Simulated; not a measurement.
**Magnetic state of EuSi3Ni from several starts**

A self-consistent run ends on one state, which hangs on the start. Several orders of EuSi3Ni are therefore started and their energies compared.

Program: an electronic-structure code. Level of theory: LDA with U = 6 eV on Eu f; plane-wave spin-polarised DFT, collinear, default PAW files, self-consistent single point. Results are calculated unless marked as measured.

### Step 1. Starting point

It takes space group I4mm (No. 107, tetragonal). Conventional cell: a = 4.129 Å, b = 4.129 Å, c = 9.575 Å, α = 90.00°, β = 90.00°, γ = 90.00°. Nearest to Eu lie 12 Si at 3.04 to 3.20 Å and 5 Ni at 3.26 to 3.35 Å. Si has 2 Ni at 2.30 Å and 6 Si at 2.55 to 2.92 Å and 4 Eu at 3.12 to 3.20 Å nearest. Nearest to Si lie 1 Ni at 2.29 Å and 4 Si at 2.55 Å and 4 Eu at 3.04 Å. Nearest to Ni lie 5 Si at 2.29 to 2.30 Å and 5 Eu at 3.26 to 3.35 Å. Farther neighbours are not listed.

### Step 2. Run 1 (ferro ++)

The first start has every moment pointing the same way.

Input file input.yaml:

```yaml
crystal:
  lattice:
    - [-2.06472071, 2.06472071, 4.78771846]
    - [2.06472071, -2.06472071, 4.78771846]
    - [2.06472071, 2.06472071, -4.78771846]
  atoms:
    - { symbol: Eu, position: [0.98565035, 0.98565035, 0.0], spin: 7.0 }
    - { symbol: Si, position: [0.74090589, 0.24090589, 0.5] }
    - { symbol: Si, position: [0.24090589, 0.74090589, 0.5] }
    - { symbol: Si, position: [0.39658321, 0.39658321, 0.0] }
    - { symbol: Ni, position: [0.63595466, 0.63595466, 0.0], spin: 1.0 }
magnetization:
  spin_polarized: true
kpoints:
  mp_grid: { grid: [12, 12, 12] }
hamiltonian:
  xc: lda
  hubbard:
    sites: [{ species: Eu, l: f, u_eff: 6.0 }]
    projectors: ortho-atomic
scf:
  occupations: { method: fermi_dirac, width: 0.1 }
checkpoint:
  write: ground.run
  compress: false
  write_wavefunctions: false
  write_every: 100000
```

Command:

```bash
dft run input.yaml --threads 4 --pin off --max-ram 8192MiB --backend cpu --events-out ev --progress --plain --runs-dir out
```

Numbers of over 12 decimals in the logs are rounded to 6 here.

Output:

```text
Engine: dft, aarch64-unknown-linux-gnu
Pseudopotentials: kind: paw
Pseudopotential: Eu, paw, valence charge 17, recommended cutoff 420 eV (normal), Eu.paw
Pseudopotential: Si, paw, valence charge 4, recommended cutoff 420 eV (normal), Si.paw
Pseudopotential: Ni, paw, valence charge 18, recommended cutoff 420 eV (normal), Ni.paw
Functional definition: SPW92
  exchange = slater_x
  correlation = pw_c
Crystal: 5 atoms, lattice volume = 81.642 Å³
Basis set: ecut = 420 eV, 1629 PW (Γ)
Bands: 37, of which v1, the nominal top of the filled ones, is band 24 counted from 1 (23 counted from 0)
Symmetry: 8 space group operations
Space group: I4mm (ITA 107), of the structure as read, at distance tolerance 4.3e-5 Å
Magnetic group: BNS 107.227 (UNI 887), of the structure as read, at distance tolerance 4.3e-5 Å
k-points: 163 of 1728 (time reversal used)
Non-local potential: Eu, projectors of the file, l = 0: 3, l = 1: 2, l = 2: 2, l = 3: 3
Non-local potential: Si, projectors of the file, l = 0: 2, l = 1: 2, l = 2: 2
Non-local potential: Ni, projectors of the file, l = 0: 3, l = 1: 2, l = 2: 3, l = 3: 1
PAW form: soft (Blöchl's): semilocal exchange-correlation on the pseudo side does not see the compensation charge
PAW frozen core: Eu, regenerated for the run's functional, and the local potential with it (the file was generated under x = pbe(κ = 0.804, μ = 0.219515), c = pbe(β = 0.066725))
PAW frozen core: Si, regenerated for the run's functional, and the local potential with it (the file was generated under x = pbe(κ = 0.804, μ = 0.219515), c = pbe(β = 0.066725))
PAW frozen core: Ni, regenerated for the run's functional, and the local potential with it (the file was generated under x = pbe(κ = 0.804, μ = 0.219515), c = pbe(β = 0.066725))
PAW one-centre angular grid: Eu, 590 points (default); XC on 64 Gauss nodes
PAW one-centre angular grid: Si, 110 points (default); XC on 64 Gauss nodes
PAW one-centre angular grid: Ni, 590 points (default); XC on 64 Gauss nodes
Initial density: superposition of atomic densities (chi_scale 0.1, normalization cell)
Starting moments: Σ|m| = 1 μB on 1 of 5 sites
Initial wavefunctions: pseudopotential atomic-orbital guess
Functional: x = slater, c = lda
SCF iter   1: F=—  HF=-16167.246200 eV  |F-HF|=—  |Δ(HF+E_count)|=         —  Δρ=7.99e-2 (↑3.65e-2 ↓7.99e-2)  dr2=6.50e0  dr2_m=1.67e0  M=6.888 μB ∫|m|=7.121 μB  β_m=0.30  ethr=3.10e-3  ⟨swp⟩=6.1  Hψ=53799  notcnv=0  defer=277
preconditioner: auto → Kerker (q_TF=auto, 2.488 Å⁻¹)  [metal: Δε(μ)=0.015 eV  Ē_g=11.518 eV  σ=0.100 eV  W_gap=0.04  n_scr=22 (ndim 8)  ℏωp=25.0 eV  f_vac=0.000  D(μ)=1.33/eV (n_scr^D=10)]
spin=Collinear: Kerker preconditioning applied to the charge; magnetization (m = ρ↑ − ρ↓) channel mixes plain (no charge-response kernel on spin).
SCF iter   2: F=—  HF=-16167.337146 eV  |F-HF|=—  |Δ(HF+E_count)|=   9.09e-2  Δρ=5.39e-2 (↑5.39e-2 ↓2.42e-2)  dr2=1.48e0  dr2_m=7.61e-1  M=6.943 μB ∫|m|=7.196 μB  β_m=0.35  ethr=3.10e-3  ⟨swp⟩=2.8  Hψ=24499  notcnv=0
SCF iter   3: F=—  HF=-16167.601705 eV  |F-HF|=—  |Δ(HF+E_count)|=   2.65e-1  Δρ=4.28e-2 (↑1.87e-2 ↓4.28e-2)  dr2=1.98e0  dr2_m=4.69e-1  M=6.926 μB ∫|m|=7.161 μB  β_m=0.36  ethr=3.10e-3  ⟨swp⟩=2.2  Hψ=21815  notcnv=0
SCF iter   4: F=—  HF=-16167.776489 eV  |F-HF|=—  |Δ(HF+E_count)|=   1.75e-1  Δρ=1.94e-2 (↑1.94e-2 ↓4.38e-3)  dr2=2.66e-1  dr2_m=6.42e-2  M=6.970 μB ∫|m|=7.182 μB  β_m=0.47  ethr=3.10e-3  ⟨swp⟩=3.2  Hψ=22919  notcnv=0
SCF iter   5: F=—  HF=-16167.829366 eV  |F-HF|=—  |Δ(HF+E_count)|=   5.29e-2  Δρ=6.31e-3 (↑6.31e-3 ↓4.03e-3)  dr2=6.94e-2  dr2_m=3.77e-3  M=6.949 μB ∫|m|=7.148 μB  β_m=0.57  ethr=5.66e-4  ⟨swp⟩=3.7  Hψ=28724  notcnv=0
SCF iter   6: F=—  HF=-16167.826464 eV  |F-HF|=—  |Δ(HF+E_count)|=   2.90e-3  Δρ=1.05e-3 (↑1.05e-3 ↓8.86e-4)  dr2=2.39e-3  dr2_m=2.74e-4  M=6.939 μB ∫|m|=7.138 μB  β_m=0.72  ethr=1.48e-4  ⟨swp⟩=2.0  Hψ=16624  notcnv=0
SCF iter   7: F=—  HF=-16167.838789 eV  |F-HF|=—  |Δ(HF+E_count)|=   1.23e-2  Δρ=2.93e-3 (↑2.93e-3 ↓8.04e-4)  dr2=6.54e-3  dr2_m=1.65e-3  M=6.917 μB ∫|m|=7.118 μB  β_m=0.72  ethr=5.09e-6  ⟨swp⟩=2.2  Hψ=20994  notcnv=0
SCF iter   8: F=—  HF=-16167.842113 eV  |F-HF|=—  |Δ(HF+E_count)|=   3.32e-3  Δρ=1.51e-3 (↑1.51e-3 ↓1.88e-4)  dr2=2.22e-3  dr2_m=3.72e-4  M=6.912 μB ∫|m|=7.116 μB  β_m=0.86  ethr=5.09e-6  ⟨swp⟩=2.4  Hψ=21553  notcnv=0
SCF iter   9: F=—  HF=-16167.842560 eV  |F-HF|=—  |Δ(HF+E_count)|=   4.48e-4  Δρ=9.76e-4 (↑9.76e-4 ↓1.33e-4)  dr2=8.81e-4  dr2_m=1.59e-4  M=6.910 μB ∫|m|=7.116 μB  β_m=0.78  ethr=4.72e-6  ⟨swp⟩=2.1  Hψ=15344  notcnv=0
SCF iter  10: F=—  HF=-16167.842837 eV  |F-HF|=—  |Δ(HF+E_count)|=   2.77e-4  Δρ=5.09e-4 (↑5.09e-4 ↓1.97e-4)  dr2=2.89e-4  dr2_m=4.39e-5  M=6.908 μB ∫|m|=7.116 μB  β_m=0.89  ethr=1.87e-6  ⟨swp⟩=2.1  Hψ=21456  notcnv=0
Initial density: handed on by an earlier stage of this run
Starting moments: Σ|m| = 1 μB on 1 of 5 sites; this step starts from the density that it was given
[...]
iteration 1: the SCF starts in the orbital order of the open f shells that the search before it chose, by its bands or by converging an SCF in each of two, with that order's moments; no other order was found more than 0.2 meV higher (one found slightly lower counts as degenerate)
preconditioner: auto → Kerker (q_TF=auto, 2.488 Å⁻¹)  [metal: Δε(μ)=0.004 eV  Ē_g=11.166 eV  σ=0.100 eV  W_gap=0.01  n_scr=22 (ndim 8)  ℏωp=25.0 eV  f_vac=0.000  D(μ)=1.68/eV (n_scr^D=10)]
spin=Collinear: Kerker preconditioning applied to the charge; magnetization (m = ρ↑ − ρ↓) channel mixes plain (no charge-response kernel on spin).
SCF iter   2: F=—  HF=-16167.845822 eV  |F-HF|=—  |Δ(HF+E_count)|=         —  Δρ=3.28e-3 (↑3.28e-3 ↓2.62e-3)  dr2=2.46e-2  dr2_m=4.76e-4  M=6.910 μB ∫|m|=7.120 μB  β_m=0.30  ethr=1.31e-6  ⟨swp⟩=3.4  Hψ=26954  notcnv=0  defer=1
Mixer restart at iter 2: flushing history
SCF iter   3: F=—  HF=-16167.844496 eV  |F-HF|=—  |Δ(HF+E_count)|=   1.33e-3  Δρ=2.38e-3 (↑2.38e-3 ↓2.29e-3)  dr2=1.18e-2  dr2_m=1.93e-5  M=6.907 μB ∫|m|=7.116 μB  β_m=0.25  ethr=1.31e-6  ⟨swp⟩=2.9  Hψ=25765  notcnv=0  defer=82
SCF iter   4: F=—  HF=-16167.843297 eV  |F-HF|=—  |Δ(HF+E_count)|=   1.20e-3  Δρ=5.66e-4 (↑5.66e-4 ↓3.49e-4)  dr2=1.39e-3  dr2_m=1.60e-5  M=6.907 μB ∫|m|=7.116 μB  β_m=0.30  ethr=1.31e-6  ⟨swp⟩=2.0  Hψ=21178  notcnv=0  defer=76
SCF iter   5: F=—  HF=-16167.843101 eV  |F-HF|=—  |Δ(HF+E_count)|=   1.97e-4  Δρ=1.85e-4 (↑1.72e-4 ↓1.85e-4)  dr2=3.49e-4  dr2_m=3.26e-7  M=6.906 μB ∫|m|=7.115 μB  β_m=0.58  ethr=1.31e-6  ⟨swp⟩=1.7  Hψ=13734  notcnv=0  defer=108
SCF iter   6: F=—  HF=-16167.842986 eV  |F-HF|=—  |Δ(HF+E_count)|=   1.15e-4  Δρ=1.48e-4 (↑1.48e-4 ↓1.19e-4)  dr2=3.82e-5  dr2_m=1.82e-6  M=6.905 μB ∫|m|=7.114 μB  β_m=0.79  ethr=7.42e-7  ⟨swp⟩=2.6  Hψ=18281  notcnv=0  defer=114
SCF iter   7: F=—  HF=-16167.843000 eV  |F-HF|=—  |Δ(HF+E_count)|=   1.41e-5  Δρ=6.69e-5 (↑6.69e-5 ↓3.55e-5)  dr2=5.86e-6  dr2_m=5.65e-7  M=6.905 μB ∫|m|=7.114 μB  β_m=0.89  ethr=8.14e-8  ⟨swp⟩=2.1  Hψ=16507  notcnv=0  defer=113
SCF iter   8: F=—  HF=-16167.843002 eV  |F-HF|=—  |Δ(HF+E_count)|=   2.52e-6  Δρ=5.63e-5 (↑5.63e-5 ↓5.38e-5)  dr2=7.35e-6  dr2_m=4.78e-8  M=6.905 μB ∫|m|=7.114 μB  β_m=0.84  ethr=1.25e-8  ⟨swp⟩=2.1  Hψ=16466  notcnv=0  defer=109
SCF iter   9: F=—  HF=-16167.843002 eV  |F-HF|=—  |Δ(HF+E_count)|=   4.34e-7  Δρ=8.77e-6 (↑8.77e-6 ↓6.46e-6)  dr2=1.39e-7  dr2_m=4.24e-9  M=6.905 μB ∫|m|=7.114 μB  β_m=0.92  ethr=1.25e-8  ⟨swp⟩=2.7  Hψ=15894  notcnv=0  defer=110
SCF iter  10: F=-16167.843002 eV  HF=-16167.843002 eV  |F-HF|=1.36e-8  |Δ(HF+E_count)|=   1.20e-8  Δρ=2.78e-6 (↑2.78e-6 ↓2.14e-6)  dr2=1.53e-8  dr2_m=7.11e-10  M=6.904 μB ∫|m|=7.114 μB  ethr=2.13e-10  ⟨swp⟩=1.8  Hψ=32386  notcnv=0
SCF 1 converged in 10 iterations: F = -16167.843002 eV  dr2 = 1.53e-8
  greatest PAW one-centre occupation: 1.001 electrons in one spin orbital (limit 2), on the Ni atom at site 4 (counted from 0), in its partial waves of l = 1
SCF converged after 20 iterations (10 of them in the search for the orbital order of the open f shells)
Magnetization: 6.9045 μB (26.9522 up, 20.0478 down)
Absolute magnetization: 7.1151 μB (∫|ρ↑−ρ↓|, with the PAW one-centre terms)
Spin contamination: 0.1360 ħ² per cell (⟨S²⟩ above its minimum at these occupations)
Per-site moments (μB) at R_I (Å): [(6.814071, 1.254808), (-0.016278, 0.947225), (-0.016278, 0.947225), (-0.013714, 0.945486), (-0.021363, 0.945486)]
Free energy (F): -16167.843002 eV
Harris-Foulkes:  -16167.843002 eV  (|F-HF|=1.36e-8)
Internal energy: -16167.788764 eV  (E = F + TS)
E sigma→0 (E₀):  -16167.815883 eV
Entropy (-TS):   -0.054238 eV (-10.848 meV/atom)
Fermi energy:    12.376609 eV
--- Per-component energies (eV) ---
  E_band       = -300.197381
  E_kinetic    = 766.594487
  E_local      = -6983.142765  (includes V_loc(G=0)·N_el)
  E_nonlocal   = 1195.805697
  E_hartree    = 2980.456431
  E_xc         = -430.731219
  E_vxc        = -461.248767  (∫ρ·V_xc dr)
  E_hubbard    = 0.393965  (on-site DFT+U / exact-exchange correction)
  E_vhub       = -19.918385  (the Hubbard potential's part of the band-sum identity)
  E_paw        = -9208.932740  (= ΣΔE_a)
  E_vpaw       = -759.214355  (= ΣTr[D̂ρ^β])
  E_aug_tail   = 0.000454  (compensation charges beyond the density's cutoff)
  E_ewald      = -4490.055074
  E_core_change = 1.822001  (= ΣΔE_core)
  E_smearing   = -0.054238  (= −TS)
  E_closure    = 0.000000  (closes the sum)
  Σ components = -16167.843002   (vs F -16167.843002, Δ=0.00e0)
Occupation matrices written to <dir>
```

Elapsed: 92 s, on 4 threads of Arm Neoverse V1, shared host; peak memory 1.2 GiB.

Site moment by atom:

```tsv
atom	site moment (μB)
Eu1	6.81
Si2	-0.02
Si3	-0.02
Si4	-0.01
Ni5	-0.02
```

The run ends ferromagnetic, with moments up to 6.81 μB; some typed moments fell under 0.15 μB.

### Step 3. Run 2 (ferri +−)

Now an order with opposed moments, at the same cutoff and smearing.

Edit input.yaml of step 2 so:

```diff
@@ -10,3 +10,3 @@
     - { symbol: Si, position: [0.39658321, 0.39658321, 0.0] }
-    - { symbol: Ni, position: [0.63595466, 0.63595466, 0.0], spin: 1.0 }
+    - { symbol: Ni, position: [0.63595466, 0.63595466, 0.0], spin: -1.0 }
 magnetization:
```

Output:

```text
[...]
Crystal: 5 atoms, lattice volume = 81.642 Å³
Basis set: ecut = 420 eV, 1629 PW (Γ)
Bands: 37, of which v1, the nominal top of the filled ones, is band 24 counted from 1 (23 counted from 0)
Symmetry: 8 space group operations
[...]
k-points: 163 of 1728 (time reversal used)
[...]
Starting moments: Σ|m| = 1 μB on 1 of 5 sites
[...]
SCF iter   1: F=—  HF=-16167.248641 eV  |F-HF|=—  |Δ(HF+E_count)|=         —  Δρ=8.24e-2 (↑8.24e-2 ↓2.91e-2)  dr2=6.47e0  dr2_m=1.64e0  M=6.707 μB ∫|m|=7.138 μB  β_m=0.30  ethr=3.10e-3  ⟨swp⟩=6.1  Hψ=53852  notcnv=0  defer=269
[...]
SCF iter  10: F=-16167.843002 eV  HF=-16167.843002 eV  |F-HF|=1.25e-8  |Δ(HF+E_count)|=   1.07e-8  Δρ=2.63e-6 (↑2.63e-6 ↓2.07e-6)  dr2=1.38e-8  dr2_m=6.53e-10  M=6.904 μB ∫|m|=7.114 μB  ethr=2.13e-10  ⟨swp⟩=1.7  Hψ=32457  notcnv=0
SCF 1 converged in 10 iterations: F = -16167.843002 eV  dr2 = 1.38e-8
[...]
SCF converged after 20 iterations (10 of them in the search for the orbital order of the open f shells)
Magnetization: 6.9045 μB (26.9522 up, 20.0478 down)
Absolute magnetization: 7.1151 μB (∫|ρ↑−ρ↓|, with the PAW one-centre terms)
[...]
Per-site moments (μB) at R_I (Å): [(6.814071, 1.254808), (-0.016278, 0.947225), (-0.016278, 0.947225), (-0.013714, 0.945486), (-0.021363, 0.945486)]
Free energy (F): -16167.843002 eV
[...]
Internal energy: -16167.788764 eV  (E = F + TS)
E sigma→0 (E₀):  -16167.815883 eV
Entropy (-TS):   -0.054238 eV (-10.848 meV/atom)
Fermi energy:    12.376608 eV
[...]
Occupation matrices written to <dir>
```

The job ended after 96 s (4 threads; peak memory 1.2 GiB).

Site moment by atom:

```tsv
atom	site moment (μB)
Eu1	6.81
Si2	-0.02
Si3	-0.02
Si4	-0.01
Ni5	-0.02
```

The run ends ferromagnetic, with moments up to 6.81 μB; some typed moments fell under 0.15 μB.

### Step 4. Start 3: antiferro q=(0,1/2,0) +−+−

Wavevectors q are in fractions of the reciprocal vectors of the first cell as typed.

This order needs a doubled cell of 10 atoms.

input.yaml, the sections that differ from step 3:

```yaml
crystal:
  lattice:
    - [-2.06472071, 2.06472071, 4.78771846]
    - [4.12944142, -4.12944142, 9.57543692]
    - [2.06472071, 2.06472071, -4.78771846]
  atoms:
    - { symbol: Eu, position: [0.98565035, 0.492825175, 0.0], spin: 7.0 }
    - { symbol: Eu, position: [0.98565035, 0.992825175, 0.0], spin: -7.0 }
    - { symbol: Si, position: [0.74090589, 0.120452945, 0.5] }
    - { symbol: Si, position: [0.74090589, 0.620452945, 0.5] }
    - { symbol: Si, position: [0.24090589, 0.370452945, 0.5] }
    - { symbol: Si, position: [0.24090589, 0.870452945, 0.5] }
    - { symbol: Si, position: [0.39658321, 0.198291605, 0.0] }
    - { symbol: Si, position: [0.39658321, 0.698291605, 0.0] }
    - { symbol: Ni, position: [0.63595466, 0.31797733, 0.0], spin: 1.0 }
    - { symbol: Ni, position: [0.63595466, 0.81797733, 0.0], spin: -1.0 }
kpoints:
  mp_grid: { grid: [12, 6, 12] }
# magnetization, hamiltonian, scf, checkpoint: as in step 3
```

Output:

```text
Engine: dft, aarch64-unknown-linux-gnu
Pseudopotentials: kind: paw
Pseudopotential: Eu, paw, valence charge 17, recommended cutoff 420 eV (normal), Eu.paw
Pseudopotential: Si, paw, valence charge 4, recommended cutoff 420 eV (normal), Si.paw
Pseudopotential: Ni, paw, valence charge 18, recommended cutoff 420 eV (normal), Ni.paw
Functional definition: SPW92
  exchange = slater_x
  correlation = pw_c
Crystal: 10 atoms, lattice volume = 163.283 Å³
Basis set: ecut = 420 eV, 3225 PW (Γ)
[...]
SCF iter  11: F=—  HF=-32335.678610 eV  |F-HF|=—  |Δ(HF+E_count)|=   1.24e-4  Δρ=2.86e-4 (↑2.84e-4 ↓2.86e-4)  dr2=3.68e-4  dr2_m=3.66e-5  M=0.000 μB ∫|m|=14.166 μB  β_m=0.77  ethr=1.87e-6  ⟨swp⟩=2.1  Hψ=54517  notcnv=0
SCF iter  12: F=—  HF=-32335.678884 eV  |F-HF|=—  |Δ(HF+E_count)|=   2.74e-4  Δρ=1.17e-4 (↑1.17e-4 ↓1.17e-4)  dr2=5.61e-5  dr2_m=9.90e-6  M=-0.000 μB ∫|m|=14.165 μB  β_m=0.77  ethr=3.91e-7  ⟨swp⟩=2.0  Hψ=51466  notcnv=0
Initial density: handed on by an earlier stage of this run
Starting moments: Σ|m| = 2 μB on 2 of 10 sites; this step starts from the density that it was given
```

Run time: 6.5 min. Hardware: 4 threads; peak memory 4.6 GiB.

Residual by cycle:

cycle, log10 residual and a bar from the least value:
```
        1        1.1 ##############################
        2        0.5 ##########################
        3        0.6 ###########################
        4       -0.3 ######################
        5       -0.8 ###################
        6       -2.5 ##########
        7       -1.7 ##############
        8       -2.1 ############
        9       -1.7 ##############
       10       -2.8 ########
       11       -3.4 #####
       12       -4.3
```

The run was cut off at its time limit.

After 12 cycles the residual stands at 5.6e-5.

### Step 5. Order 4, typed as antiferro q=(1/2,1/2,1/2) +−+−

A self-consistent run from these starting moments shows which magnetic state they lead to.

The cell is doubled to 10 atoms to hold this order.

input.yaml, the sections that differ from step 4:

```yaml
crystal:
  lattice:
    - [-4.12944142, 4.12944142, 9.57543692]
    - [0.0, 0.0, 9.57543692]
    - [0.0, 4.12944142, 0.0]
  atoms:
    - { symbol: Eu, position: [0.0, 0.98565035, 0.0], spin: 7.0 }
    - { symbol: Eu, position: [0.5, 0.98565035, 0.0], spin: -7.0 }
    - { symbol: Si, position: [0.0, 0.24090589, 0.5] }
    - { symbol: Si, position: [0.5, 0.24090589, 0.5] }
    - { symbol: Si, position: [0.5, 0.74090589, 0.5] }
    - { symbol: Si, position: [0.0, 0.74090589, 0.5] }
    - { symbol: Si, position: [0.0, 0.39658321, 0.0] }
    - { symbol: Si, position: [0.5, 0.39658321, 0.0] }
    - { symbol: Ni, position: [0.0, 0.63595466, 0.0], spin: 1.0 }
    - { symbol: Ni, position: [0.5, 0.63595466, 0.0], spin: -1.0 }
kpoints:
  mp_grid: { grid: [6, 12, 12] }
# magnetization, hamiltonian, scf, checkpoint: as in step 4
```

Output:

```text
[...]
Free energy (F): -32335.685064 eV
[...]
Internal energy: -32335.576395 eV  (E = F + TS)
E sigma→0 (E₀):  -32335.630730 eV
Entropy (-TS):   -0.108668 eV (-10.867 meV/atom)
Fermi energy:    12.379816 eV
[...]
Occupation matrices written to <dir>
[key lines of the parts left out:]
SCF converged after 23 iterations (12 of them in the search for the orbital order of the open f shells)
Magnetization: 0.0000 μB (47.0000 up, 47.0000 down)
```

The job ended after 4.1 min (4 threads; peak memory 2.3 GiB; 16 min of CPU time).

The run ends antiferromagnetic, with moments up to 6.82 μB; some typed moments fell under 0.15 μB, 0.0940 meV an atom above the first run in free energy.

[end of part 1 of 2]

[Logs and program files are shortened in this print: banners, set-up blocks, solver, clock and traceback lines can be left out without a mark of their own.]

[Logs are printed without paths, hosts, clocks, repeated set-up lines and the standing remarks that a program may print on its own settings, such as how far it seeks lower states.]

[Hosts, paths, dates, database ids (printed as entryN), source tags and the programs' standing remarks are cut or masked in the printed files.]

[Where a cell is said to come from a database of computed structures, the database is the Materials Project.]
